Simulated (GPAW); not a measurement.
# CsBr (Pm-3m): G0W0 on several meshes in GPAW

Aim: the GW shift of CsBr (Pm-3m) against the k mesh.

Method: LDA and many-body steps on it, plane waves, in GPAW 26.7.0.

Most raw output is cut from this account.

The database entry behind the starting cell differs from later determinations by our own check (0.1 to 0.3 % short, probably kX units), so it need not match the best structure at ambient conditions.

### 1. Set-up

The structure is cubic, space group Pm-3m (No. 221). The conventional cell has a = 4.286 Å, b = 4.286 Å, c = 4.286 Å, α = 90.00°, β = 90.00°, γ = 90.00°. Cs has 8 Br at 3.71 Å nearest. Br has 8 Cs at 3.71 Å nearest. Farther neighbours and most contacts between anions are not listed.

Structure file:

```xyz
2
Lattice="4.2860 0.0000 0.0000 0.0000 4.2860 0.0000 0.0000 0.0000 4.2860" Properties=species:S:1:pos:R:3 pbc="T T T"
Cs    0.0000    0.0000    0.0000
Br    2.1430    2.1430    2.1430
```

The cell and positions come from the Crystallography Open Database and are kept as given unless a step says otherwise. Spin-orbit coupling is left out unless a step names it.

### 2. Empty states on the mesh, 4×4×4 mesh, 371 bands

This step: GPAW 26.7.0; DFT, LDA, plane waves, PAW.

The sums over transitions need many empty states on a uniform mesh; this step solves for them.

The input, run.py:

```python
import json
import numpy as np
from gpaw.mpi import world
from gpaw import GPAW

calc = GPAW('gs.gpw').fixed_density(kpts={'size': (4, 4, 4), 'gamma': True},
    parallel={'domain': 1, 'band': 1},
    txt='nscf.txt')
calc.diagonalize_full_hamiltonian(nbands=371)
calc.write('full.gpw', mode='all')
res = {}
kpts = calc.get_ibz_k_points()
res['kpts'] = kpts
res['eigenvalues'] = [calc.get_eigenvalues(kpt=k) for k in range(len(kpts))]
res['n_electrons'] = calc.get_number_of_electrons()

if world.rank == 0:
    with open('result.json', 'w') as f:
        json.dump(res, f, default=lambda x: x.tolist())
```

The run is started by

```console
$ mpirun -n 4 gpaw python run.py
```

Run time: 10 s. Hardware: 4 MPI ranks of Intel Xeon 6975P-C (Granite Rapids), shared host; peak memory 1.6 GiB.

This step gave:

```
gap                                                           : 4.136 eV
k of the valence top                                          : 0, 0, 0
k of the conduction bottom                                    : 0, 0, 0
least direct gap                                              : 4.136 eV
k points computed                                             : 10
lowest point of the top converged band, above the valence top : 153.0536 eV
```

On this mesh the gap is 4.136 eV.

### 3. 4×4×4

Now the one-shot GW correction: screening in the RPA, then the self-energy of the levels asked for.

This step: G0W0 on LDA, plane waves, PAW.

The input, run.py:

```python
import json
import numpy as np
from gpaw.mpi import world
from gpaw.response.g0w0 import G0W0

gw = G0W0('full.gpw',
    filename='gw',
    kpts=[0],
    bands=(6, 10),
    ecut=96,
    nbands=168,
    integrate_gamma='WS',
    ppa=True)
gw.calculate()
res = {mode: {k: v for k, v in r.items() if k != 'sigma_eskwn'}
       for mode, r in gw.all_results.items()}

if world.rank == 0:
    with open('result.json', 'w') as f:
        json.dump(res, f, default=lambda x: x.tolist())
```

The run is started by

```console
$ mpirun -n 4 gpaw python run.py
```

Run time: 25 s. Hardware: 4 MPI ranks; peak memory 1.2 GiB.

This step gave:

| Item | Value |
| --- | --- |
| G0W0 gap on the points computed | 6.500 eV |
| least direct G0W0 gap on the computed points | 6.500 eV |
| Z at the valence top | 0.8073 |
| Z at the conduction bottom | 0.8588 |
| starting gap on the mesh | 4.136 eV |
| k of the valence top | 0, 0, 0 |
| k of the conduction bottom | 0, 0, 0 |

The gap on the mesh goes from 4.14 eV to 6.50 eV, a correction of +2.36 eV.

### 4. Empty states on the mesh, 2×2×2 mesh, 178 bands

This step: DFT, LDA, plane waves, PAW.

The input, run.py:

```python
import json
import numpy as np
from gpaw.mpi import world
from gpaw import GPAW

calc = GPAW('gs.gpw').fixed_density(kpts={'size': (2, 2, 2), 'gamma': True},
    parallel={'domain': 1, 'band': 1},
    txt='nscf.txt')
calc.diagonalize_full_hamiltonian(nbands=178)
calc.write('full.gpw', mode='all')
res = {}
kpts = calc.get_ibz_k_points()
res['kpts'] = kpts
res['eigenvalues'] = [calc.get_eigenvalues(kpt=k) for k in range(len(kpts))]
res['n_electrons'] = calc.get_number_of_electrons()

if world.rank == 0:
    with open('result.json', 'w') as f:
        json.dump(res, f, default=lambda x: x.tolist())
```

The run is started by

```console
$ mpirun -n 4 gpaw python run.py
```

Wall time 4.9 s (4 MPI ranks); peak memory 1.4 GiB.

Numbers from this step:

```
gap                                                           : 4.136 eV
k of the valence top                                          : 0, 0, 0
k of the conduction bottom                                    : 0, 0, 0
least direct gap                                              : 4.136 eV
k points computed                                             : 4
lowest point of the top converged band, above the valence top : 90.2266 eV
```

On this mesh the gap is 4.136 eV.

### 5. 2×2×2

This step: G0W0 on LDA, plane waves, PAW.

The input, run.py:

```python
import json
import numpy as np
from gpaw.mpi import world
from gpaw.response.g0w0 import G0W0

gw = G0W0('full.gpw',
    filename='gw',
    kpts=[0],
    bands=(6, 10),
    ecut=96,
    nbands=168,
    integrate_gamma='WS',
    ppa=True)
gw.calculate()
res = {mode: {k: v for k, v in r.items() if k != 'sigma_eskwn'}
       for mode, r in gw.all_results.items()}

if world.rank == 0:
    with open('result.json', 'w') as f:
        json.dump(res, f, default=lambda x: x.tolist())
```

The run is started by

```console
$ mpirun -n 4 gpaw python run.py
```

It took 5.8 s on 4 MPI ranks; peak memory 1 GiB; 22 s of CPU time.

This step gave:

* G0W0 gap on the points computed: 6.484 eV
* least direct G0W0 gap on the computed points: 6.484 eV
* Z at the valence top: 0.8068
* Z at the conduction bottom: 0.8514
* starting gap on the mesh: 4.136 eV
* k of the valence top: 0, 0, 0
* k of the conduction bottom: 0, 0, 0

Against G0W0 in GPAW (4×4×4 mesh, 168 bands, screening to 96 eV, Godby-Needs plasmon pole), the gap moves by −0.016 eV.

### 6. The runs together

Times are wall times on 4 MPI ranks of Intel Xeon 6975P-C (Granite Rapids), shared host, good to a factor of about two.

```csv
run,mesh,bands,screening cutoff (eV),DFT gap (eV),gap on the mesh (eV),direct (eV),time
4×4×4,4×4×4,168,96,4.136,6.500,6.500,25 s
2×2×2,2×2×2,168,96,4.136,6.484,6.484,5.8 s
```

### 7. Results

* 4×4×4: 6.500 eV
* 2×2×2: 6.484 eV
* known limits: not at the basis limit; no spin-orbit coupling; coarse k mesh

**Reading.** 2×2×2: −0.016 eV against 4×4×4. Bands and cutoff are finite, so the gap is not at the basis limit. The miss can reach some tenths of an eV and take either sign; the mesh is an error of its own. These stock PAW sets were not made for GW; the filled d or f shell of Br lies in the frozen core, which bears on start and correction. In the G0W0 runs levels were corrected at 1 k point alone, so a gap called «on the mesh» is the least over those, and an edge elsewhere would be missed. Mesh or cutoff lie under what a gap needs, so these runs test behaviour and cost; their gaps are not to be quoted. The many-body steps are scalar-relativistic: spin-orbit coupling is not in them.

[Paths, hosts, dates, memory and timing lines, banners, echoed tables and standing remarks are left out of the program output.]

[Logs are printed without paths, hosts, clocks, repeated set-up lines and the standing remarks that a program may print on its own settings, such as how far it seeks lower states.]

[Runs of the session that timed out or met a known fault of the program may be left out.]

[Hosts, paths, dates, database ids (printed as entryN), source tags and the programs' standing remarks are cut or masked in the printed files.]
